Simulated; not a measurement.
# V_N in AlN (P6_3mc), charge +1, part 2 of 2

Aim: the structure, spin and electronic states of V_N in AlN (P6_3mc) with charge +1. The model is a cell of 72 host atoms with 1 N taken out.

Plane-wave PAW DFT, r2SCAN; relaxation and single points of a defect supercell at fixed charge in a uniform background.

So far. Step 3 (Levels and charges at this geometry): Under r2SCAN at the first k-point of a 2×2×2 shifted mesh, the highest filled state is spread over 13 of 71 atoms, and the lowest empty one, 3.92 eV above it, is spread over 10 of 71 atoms.

## 4. A twin run

The first relaxation is repeated from another random start, with a change in its input.

The input, qp1.try0/input.yaml:

```yaml
crystal:
  lattice:
    - [9.31956554, 9.0e-08, 0.0]
    - [-4.65978284, 8.07098046, 0.0]
    - [0.0, 0.0, 9.95647772]
  atoms:
    - { symbol: Al, position: [0.22222222, 0.11111111, 0.24960167] }
    - { symbol: Al, position: [0.11111111, 0.22222222, 0.49960167] }
    - { symbol: "N", position: [0.22222222, 0.11111111, 0.44039833] }
    - { symbol: "N", position: [0.11111111, 0.22222222, 0.19039833] }
    - { symbol: Al, position: [0.22222222, 0.11111111, 0.74960167] }
    - { symbol: Al, position: [0.11111111, 0.22222222, 0.99960167] }
    - { symbol: "N", position: [0.22222222, 0.11111111, 0.94039833] }
    - { symbol: "N", position: [0.11111111, 0.22222222, 0.69039833] }
    - { symbol: Al, position: [0.22222222, 0.44444444, 0.24960167] }
    - { symbol: Al, position: [0.11111111, 0.55555556, 0.49960167] }
    - { symbol: "N", position: [0.22222222, 0.44444444, 0.44039833] }
    - { symbol: "N", position: [0.11111111, 0.55555556, 0.19039833] }
    - { symbol: Al, position: [0.22222222, 0.44444444, 0.74960167] }
    - { symbol: Al, position: [0.11111111, 0.55555556, 0.99960167] }
    - { symbol: "N", position: [0.22222222, 0.44444444, 0.94039833] }
    - { symbol: "N", position: [0.11111111, 0.55555556, 0.69039833] }
    - { symbol: Al, position: [0.22222222, 0.77777778, 0.24960167] }
    - { symbol: Al, position: [0.11111111, 0.88888889, 0.49960167] }
    - { symbol: "N", position: [0.22222222, 0.77777778, 0.44039833] }
    - { symbol: "N", position: [0.11111111, 0.88888889, 0.19039833] }
    - { symbol: Al, position: [0.22222222, 0.77777778, 0.74960167] }
    - { symbol: Al, position: [0.11111111, 0.88888889, 0.99960167] }
    - { symbol: "N", position: [0.22222222, 0.77777778, 0.94039833] }
    - { symbol: "N", position: [0.11111111, 0.88888889, 0.69039833] }
    - { symbol: Al, position: [0.55555556, 0.11111111, 0.24960167] }
    - { symbol: Al, position: [0.44444444, 0.22222222, 0.49960167] }
    - { symbol: "N", position: [0.55555556, 0.11111111, 0.44039833] }
    - { symbol: "N", position: [0.44444444, 0.22222222, 0.19039833] }
    - { symbol: Al, position: [0.55555556, 0.11111111, 0.74960167] }
    - { symbol: Al, position: [0.44444444, 0.22222222, 0.99960167] }
    - { symbol: "N", position: [0.55555556, 0.11111111, 0.94039833] }
    - { symbol: "N", position: [0.44444444, 0.22222222, 0.69039833] }
    - { symbol: Al, position: [0.55555556, 0.44444444, 0.24960167] }
    - { symbol: Al, position: [0.44444444, 0.55555556, 0.49960167] }
    - { symbol: "N", position: [0.44444444, 0.55555556, 0.19039833] }
    - { symbol: Al, position: [0.55555556, 0.44444444, 0.74960167] }
    - { symbol: Al, position: [0.44444444, 0.55555556, 0.99960167] }
    - { symbol: "N", position: [0.55555556, 0.44444444, 0.94039833] }
    - { symbol: "N", position: [0.44444444, 0.55555556, 0.69039833] }
    - { symbol: Al, position: [0.55555556, 0.77777778, 0.24960167] }
    - { symbol: Al, position: [0.44444444, 0.88888889, 0.49960167] }
    - { symbol: "N", position: [0.55555556, 0.77777778, 0.44039833] }
    - { symbol: "N", position: [0.44444444, 0.88888889, 0.19039833] }
    - { symbol: Al, position: [0.55555556, 0.77777778, 0.74960167] }
    - { symbol: Al, position: [0.44444444, 0.88888889, 0.99960167] }
    - { symbol: "N", position: [0.55555556, 0.77777778, 0.94039833] }
    - { symbol: "N", position: [0.44444444, 0.88888889, 0.69039833] }
    - { symbol: Al, position: [0.88888889, 0.11111111, 0.24960167] }
    - { symbol: Al, position: [0.77777778, 0.22222222, 0.49960167] }
    - { symbol: "N", position: [0.88888889, 0.11111111, 0.44039833] }
    - { symbol: "N", position: [0.77777778, 0.22222222, 0.19039833] }
    - { symbol: Al, position: [0.88888889, 0.11111111, 0.74960167] }
    - { symbol: Al, position: [0.77777778, 0.22222222, 0.99960167] }
    - { symbol: "N", position: [0.88888889, 0.11111111, 0.94039833] }
    - { symbol: "N", position: [0.77777778, 0.22222222, 0.69039833] }
    - { symbol: Al, position: [0.88888889, 0.44444444, 0.24960167] }
    - { symbol: Al, position: [0.77777778, 0.55555556, 0.49960167] }
    - { symbol: "N", position: [0.88888889, 0.44444444, 0.44039833] }
    - { symbol: "N", position: [0.77777778, 0.55555556, 0.19039833] }
    - { symbol: Al, position: [0.88888889, 0.44444444, 0.74960167] }
    - { symbol: Al, position: [0.77777778, 0.55555556, 0.99960167] }
    - { symbol: "N", position: [0.88888889, 0.44444444, 0.94039833] }
    - { symbol: "N", position: [0.77777778, 0.55555556, 0.69039833] }
    - { symbol: Al, position: [0.88888889, 0.77777778, 0.24960167] }
    - { symbol: Al, position: [0.77777778, 0.88888889, 0.49960167] }
    - { symbol: "N", position: [0.88888889, 0.77777778, 0.44039833] }
    - { symbol: "N", position: [0.77777778, 0.88888889, 0.19039833] }
    - { symbol: Al, position: [0.88888889, 0.77777778, 0.74960167] }
    - { symbol: Al, position: [0.77777778, 0.88888889, 0.99960167] }
    - { symbol: "N", position: [0.88888889, 0.77777778, 0.94039833] }
    - { symbol: "N", position: [0.77777778, 0.88888889, 0.69039833] }
  host:
    repeats: [3, 3, 2]
    atoms:
      - { symbol: Al, position: [0.66666667, 0.33333333, 0.49920333] }
      - { symbol: Al, position: [0.33333333, 0.66666667, 0.99920333] }
      - { symbol: "N", position: [0.66666667, 0.33333333, 0.88079667] }
      - { symbol: "N", position: [0.33333333, 0.66666667, 0.38079667] }
total_charge: 1
basis:
  ecutwfc: 500
  xc_grid: 2
hamiltonian:
  xc: r2scan
  pseudopotentials: { kind: paw, paw: { folder: soft_1 } }
kpoints:
  mp_grid: { grid: [1, 1, 1], shift: [0.25, 0.25, 0.25] }
scf:
  occupations: { method: fixed }
  max_iter: 60
output:
  forces: true
  charged_corrections:
    epsilon: [4.49, 4.49, 4.72]
    static_epsilon: [8.15, 8.15, 9.65]
    defect_position: [0.555556, 0.444444, 0.440398]
relax:
  f_tol: 0.02
  max_steps: 40
  random_displacement: { amplitude: 0.05, seed: 6816 }
  constraints:
    - { sites: [5, 6, 9, 11, 13, 14, 15, 16, 17, 18, 19, 20, 21, 22, 23, 29, 30, 36, 37, 40, 42, 44, 45, 46, 47, 49, 51, 52, 53, 60, 61, 68, 69], fix: xyz }
```

Command:

```console
$ dft run input.yaml --threads 4 --pin off --max-ram 7536MiB --backend cpu --events-out ev --progress --plain --runs-dir out
```

It took 1.7 min on 4 threads of Intel Xeon Platinum 8259CL at 2.50GHz (Skylake/Cascade Lake), shared host; peak memory 1.5 GiB.

The run converged with other settings, drawn as a test and not checked for convergence; the results below rest on the first set.

What was changed: neighbours alone relax (within 4.5 A).

Its energy stands 0.007 eV above that of the sound run.

## 5. Outcome

* charge: +1
* total moment: none, the run has no spin polarisation
* energy gained in the first finished relaxation of this state as set up: 2.31 eV, from the randomly displaced start
* largest displacement from the ideal sites: 0.08 Å
* atoms nearest to the centre: Al 1.93, Al 1.94, Al 1.94, Al 1.98, N 3.05, N 3.05, N 3.05, N 3.06, N 3.06, N 3.06, N 3.09, Al 3.09, N 3.09, N 3.10 Å
* correction by place-levels, image charge and alignment (r2SCAN): 0.14 eV
* highest filled state at the first k-point: spread over 13 of 71 atoms
* lowest empty state at the first k-point: 3.92 eV above it, spread over 10 of 71 atoms

What this shows: At charge +1 the cell relaxes by 2.31 eV from its start (a figure that depends in part on that start) in its first finished relaxation; after the last one (r2SCAN) atoms stand up to 0.08 Å from the ideal sites; at the first k-point the highest filled state is spread over 13 of 71 atoms and the lowest empty one lies 3.92 eV above it. place-levels (r2SCAN) holds charge +1 at 0 μB, and puts (+2/+1) at 0.35 eV and (+1/0) at 3.62 eV above the valence top, with a gap of 4.88 eV. The energy fell by 2.306 eV from the randomly displaced start; against the sites as typed, Al33 ends farthest off, by 0.08 Å, once the mean shift is taken out. Against a neutral run at the same places, place-levels reads the difference in charge as narrow (1.34 Å where it is widest against the cell, wide from 1.40 Å); the carrier so read can be that of either run. Keep in mind: r2SCAN makes the gap too small and tends to spread out bound carriers.

[Logs are printed without paths, hosts, clocks, repeated set-up lines and the standing remarks that a program may print on its own settings, such as how far it seeks lower states.]

[Hosts, paths, dates, database ids (printed as entryN), source tags and the programs' standing remarks are cut or masked in the printed files.]

[A defect's name tells the site on which it was built; relaxed atoms can leave that site.]

[For some hosts the program warned that the k-mesh of the response run may be too coarse for force constants and the static dielectric constant; such warnings are not shown here.]
